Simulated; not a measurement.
# The substitutional impurity C_Si in Si3N4 (P6_3/m) at charge −1, part 2 of 2

Wanted: the geometry of C_Si at charge −1 in Si3N4 (P6_3/m), and the states that it brings. We take a cell of 126 host atoms with 1 Si taken out and 1 C put in.

Plane-wave PAW DFT, PBEsol; relaxation and single points of a defect supercell at fixed charge in a uniform background.

So far: Starting point; Geometry, PBEsol.

**3. Single point on the relaxed structure**

Level of this step: plane-wave PAW DFT, PBEsol; single point of a charged defect supercell on the structure relaxed with PBEsol; PAW set soft_1.

Defect states can disperse in a cell of this size, so the energy is taken again at a 2×2×2 shifted mesh, on the relaxed structure. This run also reports how far each state near the gap is spread, and the spin density at the nuclei.

The sampling is now a 2×2×2 shifted mesh.

Contents of qm1_M1.point/input.yaml:

```yaml
crystal:
  checkpoint: "../qm1_M1.relax.run"
  host: checkpoint
total_charge: -1
basis:
  ecutwfc: 420
  xc_grid: 2
hamiltonian:
  xc: pbesol
  pseudopotentials: { kind: paw, paw: { folder: soft_1 }, xc_functional: pbe }
kpoints:
  mp_grid: { grid: [2, 2, 2], shift: [0.5, 0.5, 0.5] }
magnetization:
  spin_polarized: true
  initial_magnetization: 1
  spin_locking: { lock_magnetization: hard }
scf:
  occupations: { method: fermi_dirac, width: 0.01 }
  max_iter: 80
output:
  forces: true
  eigenvalues: true
  charged_corrections:
    epsilon: [4.29, 4.29, 4.37]
    static_epsilon: [8.29, 8.29, 8.25]
    defect_position: [0.352834, 0.473222, 0.583333]
  eigenstates: { localisation: true }
  populations: true
  efg: {}
  band_densities: [{ bands: [v1, v1] }, { bands: [c1, c1] }]
  write_density: true
  write_potential: true
  volumetric_format: npy
checkpoint:
  read: "../qm1_M1.relax.run"
  write: "../qm1_M1.point.run"
  compress: false
  write_wavefunctions: false
  write_every: 100000
```

The run is started by

```sh
> dft run input.yaml --threads 8 --pin off --max-ram 22609MiB --backend cpu --events-out ev --progress --plain --runs-dir out
```

Numbers of over 12 decimals in the logs are rounded to 6 here.

The program printed:

```text
[...]
crystal.checkpoint: the structure is that of <dir>, a `relax` run, at its step 17: its result, under pbesol at a charge of -1 e; 126 atoms read, 0 with a starting moment; crystal.structure_sha256 for this input is
[...]
Crystal: 126 atoms, lattice volume = 1318.628 Å³
Basis set: ecut = 420 eV, 25805 PW (Γ), exchange–correlation on 180×180×120 points (8 copies of the dense FFT grid, shifted against one another)
Bands: 415, of which v1, the nominal top of the filled ones, is band 289 counted from 1 (288 counted from 0)
Symmetry: 1 space group operations
[...]
k-points: 4 of 8 (time reversal used)
[...]
Starting moments: Σ|m| = 1 μB on 126 of 126 sites; this step starts from the density that it was given
[...]
iter 1 solved again at ethr=1.30e-7 eV; its pass at ethr=3.10e-3 eV (dr2=7.52e-4 eV) is discarded
[...]
SCF iter   5: F=-60572.553635 eV  HF=-60572.553635 eV  |F-HF|=2.15e-9  |Δ(HF+E_count)|=   2.51e-8  Δρ=2.68e-7 (↑2.68e-7 ↓2.50e-7)  dr2=4.79e-9  dr2_m=4.85e-11  M=1.000 μB ∫|m|=1.061 μB  ethr=5.61e-12  ⟨swp⟩=7.6  Hψ=16792  notcnv=0
SCF 1 converged in 5 iterations: F = -60572.553635 eV  dr2 = 4.79e-9
[...]
SCF converged after 5 iterations
Magnetization: 1.0000 μB (289.0000 up, 288.0000 down)
Absolute magnetization: 1.0605 μB (∫|ρ↑−ρ↓|, with the PAW one-centre terms)
[...]
Per-site moments (μB) at R_I (Å): [(4.684425904087373e-5, 0.718013), (0.013617, 0.708235), (6.772473736580485e-5, 0.717196), [... 123 left out ...]
Free energy (F): -60572.553635 eV
[...]
Internal energy: -60572.553635 eV  (E = F + TS)
E sigma→0 (E₀):  -60572.553635 eV
Fermi energy:    11.411924 (↑ 11.687130, ↓ 9.938893) eV
[...]
--- Forces (eV/Å), atoms counted from 1 ---
  atom   1  Si     0.00082035    -0.00049156     0.00088667
  atom   2  Si     0.00191792    -0.00103094     0.00018213
  [... 41 atoms left out ...]
  atom  44  C     -0.00176289     0.00088314     0.00304838
  [... 7 atoms left out ...]
  atom  52  Si    -0.00097025    -0.00070365     0.00001904
  [... 3 atoms left out ...]
  atom  56  Si     0.00042823     0.00067685    -0.00199548
  [... 5 atoms left out ...]
  atom  62  N      0.00048723     0.00198827    -0.00206383
  [... 4 atoms left out ...]
  atom  67  N     -0.00117346    -0.00123166    -0.00247863
  [... 3 atoms left out ...]
  atom  71  N      0.00036495    -0.00256078     0.00228573
  [... 14 atoms left out ...]
  atom  86  Si     0.00217421     0.00059711    -0.00130920
  [... 2 atoms left out ...]
  atom  89  Si     0.00265861    -0.00103780    -0.00030024
  [... 23 atoms left out ...]
  atom 113  N     -0.00008781    -0.00081903    -0.00835325
  [... 13 atoms left out ...]
  max |Σ_I F_I| component: 1.95e-5 eV/Å
--- PAW observables at the nuclei: V_zz in 10²¹ V/m², potentials from the cell's mean, atoms counted from 1 ---
  [... 2 lines on atoms farther from the defect left out ...]
  atom   2  Si V_zz =    +1.419409   η = 0.9247   by run symmetry: allowed
            electrostatic potential = -1360.094463 V   contact ρ = 12821.071538 e/Å³   contact ρ_s (e/Å³): all electrons +0.856080, valence +0.872833
  [... 82 lines on atoms farther from the defect left out ...]
  atom  44  C  V_zz =    -1.029686   η = 0.5428   by run symmetry: allowed
[...]
atom  52  Si V_zz =    +2.058944   η = 0.2401   by run symmetry: allowed
[...]
atom  56  Si V_zz =    -0.903221   η = 0.2150   by run symmetry: allowed
[...]
atom  62  N  V_zz =    -7.916791   η = 0.8088   by run symmetry: allowed
[...]
atom  67  N  V_zz =    -7.658293   η = 0.7905   by run symmetry: allowed
[...]
atom  71  N  V_zz =    -7.413086   η = 0.8880   by run symmetry: allowed
[...]
atom  86  Si V_zz =    +2.110959   η = 0.4663   by run symmetry: allowed
[...]
atom  89  Si V_zz =    -1.078692   η = 0.6651   by run symmetry: allowed
[...]
atom 113  N  V_zz =    +7.306571   η = 0.7711   by run symmetry: allowed
[...]
F Makov-Payne    = n/a  (the rows are of the electrons' constant alone; dft place-levels tells what screens the charge)
[...]
--- Band table (eV; the first three rows and the last of 8) ---
[...]
[... further k-points left out ...]
--- Löwdin populations: 126 sites ---
  site symbol       q [e]    m [muB]
     0     Si      2.6532     0.0002
     1     Si      2.6717     0.0467
  [... 41 atoms left out ...]
    43      C      3.5925     0.0776
  [... 7 atoms left out ...]
    51     Si      2.6668     0.0009
  [... 3 atoms left out ...]
    55     Si      2.6684     0.0019
  [... 5 atoms left out ...]
    61      N      5.6751    -0.0019
  [... 4 atoms left out ...]
    66      N      5.6752     0.0000
  [... 3 atoms left out ...]
    70      N      5.6680     0.0089
  [... 14 atoms left out ...]
    85     Si      2.8182     0.2496
  [... 2 atoms left out ...]
    88     Si      2.7903     0.1702
  [... 23 atoms left out ...]
   112      N      5.6660     0.0845
  [... 13 atoms left out ...]
  spilling = 0.014141 (of n_electrons = 577.000000)
--- Band densities, each state counted as filled ---
  window                                       electrons  max residual (eV)  cut levels
  bands: [v1, v1]                    1.000000 + 1.000000             3.4e-4           0
  bands: [c1, c1]                    1.000000 + 1.000000             2.0e-4           0
```

The job ended after 4.9 min (8 threads of Arm Neoverse V2, shared host; peak memory 16 GiB).

Under PBEsol at a 2×2×2 shifted mesh the largest force component on this structure is 0.01 eV/Å.

From eigenstates.tsv, first k-point; energies on the run's zero. The participation number counts the atoms that a state is spread over, of 126; bands count from 0.

```csv
spin,band,energy (eV),occupation,participation,largest share on,share
down,282,7.615,1.00,27.1,N66,0.09
down,283,7.666,1.00,38.3,N106,0.07
down,284,7.684,1.00,50.9,N22,0.05
down,285,7.803,1.00,28.4,N66,0.09
down,286,7.887,1.00,34.7,N104,0.08
down,287,7.991,1.00,14.7,N62,0.18
down,288,11.832,0.00,13.2,Si86,0.18
down,289,12.430,0.00,51.2,Si91,0.06
down,290,12.524,0.00,96.0,Si85,0.02
down,291,12.623,0.00,95.0,Si16,0.02
down,292,12.710,0.00,89.4,Si49,0.03
up,283,7.661,1.00,48.7,N106,0.06
up,284,7.676,1.00,45.4,N22,0.06
up,285,7.797,1.00,29.6,N66,0.09
up,286,7.873,1.00,38.9,N104,0.07
up,287,7.969,1.00,15.0,N62,0.19
up,288,10.990,1.00,9.9,Si86,0.21
up,289,12.389,0.00,44.9,Si91,0.07
up,290,12.515,0.00,95.2,Si88,0.02
up,291,12.601,0.00,97.9,Si16,0.02
up,292,12.693,0.00,92.6,Si49,0.03
up,293,12.833,0.00,99.9,Si52,0.03
```

Under PBEsol at the first k-point of a 2×2×2 shifted mesh, the highest filled state is spin up, spread over 10 of 126 atoms, and the lowest empty one, 0.84 eV above it, is spin down, spread over 13 of 126 atoms.

Valence electrons by atom (Löwdin), nearest atoms first, with the excess over far atoms of the same element, which can also hold differences between inequivalent host sites (the log counts sites from 0):

```csv
atom,distance from the centre (Å),electrons,excess
C44,0.10,3.592,-
N113,1.38,5.666,-0.240
N71,1.52,5.668,-0.238
N62,1.56,5.675,-0.231
N67,1.59,5.675,-0.231
Si86,2.84,2.818,0.166
Si2,2.84,2.672,0.019
Si89,2.91,2.790,0.138
```

The largest moments in the atoms' spheres: C44 0.05, N113 0.05, Si86 0.05, N29 0.05, N119 0.04, Si89 0.03 μB.

Isotropic hyperfine couplings from the contact spin densities (Fermi contact term with core polarisation, no dipolar part), the largest:

```csv
atom,isotope,distance from the centre (Å),contact spin density (e/Å³),A (MHz)
Si86,29Si,2.84,2.06,-270.9
C44,13C,0.10,1.14,189.8
N113,14N,1.38,2.75,131.8
Si2,29Si,2.84,0.856,-112.7
Si89,29Si,2.91,0.653,-86.1
N29,14N,4.36,1.27,60.8
Si95,29Si,5.51,0.381,-50.2
N119,14N,4.41,0.786,37.6
Si5,29Si,5.09,0.125,-16.5
N71,14N,1.52,0.243,11.6
```

Spin density in the ab plane at fractional z = 0.583, through the centre, with atoms of Si and C and N within 0.45 Å of it.

Ten even steps from '0' (-0.32 × 1e-2 e/Å³) to '9' (8.83 × 1e-2 e/Å³), each cell a mean:
```
0000000000000000000000000000000000000
0000000000000000000000000000000000000
0000000000000000000000000000000000000
0000000000000000000000000000000000000
0000000000000000000000000000000000000
0000000000000000000000000000000000000
0000000000000000000000000000000000000
0000000000000000000000000000000000000
0000000000000000000000000000000000000
0000000000000000000000000000000000000
0000000000000121000000000000000000000
0000000000003993000000000000000000000
0000000000015972000000000000000000000
0000000000001110000000000000000000000
0000000000000000000000000000000000000
0000000000000000000000000000000000000
0000000000000000000000000000000000000
0000000000000000000000000000000000000
0000000000000000000000000000000000000
0000000000000000000000000000000000000
0000000000000000000000000000000000000
0000000000000000000000000000000000000
0000000000000000000000000000000000000
0000000000000000000000000000000000000
```
Columns run along a (13.2 Å), rows up along b (13.2 Å). Atoms in or near the plane, at fractional coordinates: Si at (0.02, 0.81), C at (0.35, 0.47), Si at (0.69, 0.14), Si at (0.20, 0.22), Si at (0.53, 0.88), Si at (0.86, 0.55), Si at (0.12, 0.65), Si at (0.45, 0.32), Si at (0.79, 0.98), N at (0.00, 0.67), N at (0.33, 0.35), N at (0.67, 0.00), N at (0.22, 0.45), N at (0.55, 0.13) and more.

Valence density in the ab plane at fractional z = 0.583, through the centre, with atoms of Si and C and N within 0.45 Å of it. It is the smooth field of the valence electrons, not physical close to the nuclei.

Ten even steps from '0' (0.0 e/Å³) to '9' (3.4 e/Å³), each cell a mean:
```
0000000000000000000001378631000000000
0000000000000000000001222100000000000
0000000000000000000000100000000000000
0000000013321000000011100000000123311
0000000279830000001354200000001489621
1110001588410000013897200000013796310
5421012331000000015863000000001221012
9841001100000000012210000000000000037
7420000000000000000000000000000000258
1100000000000000000000000000000001222
0000000000000001000000000000000000100
0000000123212331000002321000000011100
0000001598544431000148951000001256410
0000014885334420001389620000002699510
0000012221136641111332100000002674100
0000000000279842001100000000001110000
0000000001465310000000000000000000000
0000000001211000000000000000000000000
0000000000000000000000000000000000000
0000000122100000000134311000000001331
0000002466200000002699520000000148962
0000014996200000013784211111000279720
0000014642000000001210013542101233100
0000001100000000000000148962100110000
```
Columns run along a (13.2 Å), rows up along b (13.2 Å). Atoms in or near the plane, at fractional coordinates: Si at (0.02, 0.81), C at (0.35, 0.47), Si at (0.69, 0.14), Si at (0.20, 0.22), Si at (0.53, 0.88), Si at (0.86, 0.55), Si at (0.12, 0.65), Si at (0.45, 0.32), Si at (0.79, 0.98), N at (0.00, 0.67), N at (0.33, 0.35), N at (0.67, 0.00), N at (0.22, 0.45), N at (0.55, 0.13) and more.

Electrostatic potential energy in the ab plane at fractional z = 0.583, through the centre, with atoms of Si and C and N within 0.45 Å of it. With pseudopotentials it is smooth inside the atoms' cores, unlike the true potential.

Ten even steps from '0' (-39 eV) to '9' (13 eV), each cell a mean:
```
9999999999999999999888621363463589999
9999999999999999987433677863236899999
8767899999998999863542689987789999999
3324899987678999732436899999999976786
6526899720169999865545899999988400352
3468998401699999986102799999986113652
4478755678999999984127999999998788876
0154332589999999998789999999999999872
2542643799999999999999999999999987741
8742358999999999999999999999997432477
9887889999999988999999999999873462589
9999999976786337999998678999852335899
9999887300440027999951048999876543589
9999885113731379998610389999998300499
9999998789863258755667999999997325899
9999999999710154342589999999999888999
9999998777633652543799999999999999999
9999985323688853358999999999999999999
8999843633799888899999999866789999999
9998732347999999999865785322689998668
9999876533799999987300443643799961038
9999995002899999985115742347899720279
9999985348999999998889875458875667999
9999998889999999999999851036332379999
```
Columns run along a (13.2 Å; values clipped at the 3rd and 97th percentile), rows up along b (13.2 Å). Atoms in or near the plane, at fractional coordinates: Si at (0.02, 0.81), C at (0.35, 0.47), Si at (0.69, 0.14), Si at (0.20, 0.22), Si at (0.53, 0.88), Si at (0.86, 0.55), Si at (0.12, 0.65), Si at (0.45, 0.32), Si at (0.79, 0.98), N at (0.00, 0.67), N at (0.33, 0.35), N at (0.67, 0.00), N at (0.22, 0.45), N at (0.55, 0.13) and more.

From the caveats of place-levels on the PBEsol run of this state at a 2×2×2 shifted mesh, each cut to its opening words:

- charge −1 (1 μB): flagged: stability check not made

**4. Results**

| Property | Result |
| --- | --- |
| charge | −1 |
| total moment | 1.00 μB, locked in the input |
| energy gained in the first finished relaxation of this state as set up | 6.10 eV, from the randomly displaced start |
| largest displacement from the ideal sites | 0.36 Å |
| neighbours of C44 | N 1.48, N 1.50, N 1.53, N 1.54, Si 2.77, Si 2.85, Si 2.91 Å |
| correction by place-levels, image charge and alignment (PBEsol) | 0.23 eV |
| move of C44 off its site | 0.10 Å |
| highest filled state at the first k-point | spin up, spread over 10 of 126 atoms |
| lowest empty state at the first k-point | 0.84 eV above it, spin down, spread over 13 of 126 atoms |
| largest contact hyperfine coupling | -271 MHz (29Si, Si86) |

In words: At charge −1 the cell relaxes by 6.10 eV from its start (a figure that depends in part on that start) in its first finished relaxation; after the last one (PBEsol) atoms stand up to 0.36 Å from the ideal sites; at the first k-point the highest filled state is spread over 10 of 126 atoms and the lowest empty one lies 0.84 eV above it. place-levels (PBEsol) holds charge −1 at 1 μB, and puts (0/−1) at 3.78 eV above the valence top, with a gap of 4.19 eV. The energy fell by 6.098 eV from the randomly displaced start; against the sites as typed, N113 ends farthest off, by 0.36 Å, once the mean shift is taken out. Against a neutral run at the same places, place-levels reads the difference in charge as narrow (1.44 Å where it is widest against the cell, wide from 1.51 Å); the carrier so read can be that of either run. Keep in mind: the images are only 8.7 Å apart; PBEsol makes the gap too small and tends to spread out bound carriers.

[Logs are printed without paths, hosts, clocks, repeated set-up lines and the standing remarks that a program may print on its own settings, such as how far it seeks lower states.]

[Hosts, paths, dates, database ids (printed as entryN), source tags and the programs' standing remarks are cut or masked in the printed files.]

[A defect's name tells the site on which it was built; relaxed atoms can leave that site.]

[For some hosts the program warned that the k-mesh of the response run may be too coarse for force constants and the static dielectric constant; such warnings are not shown here.]
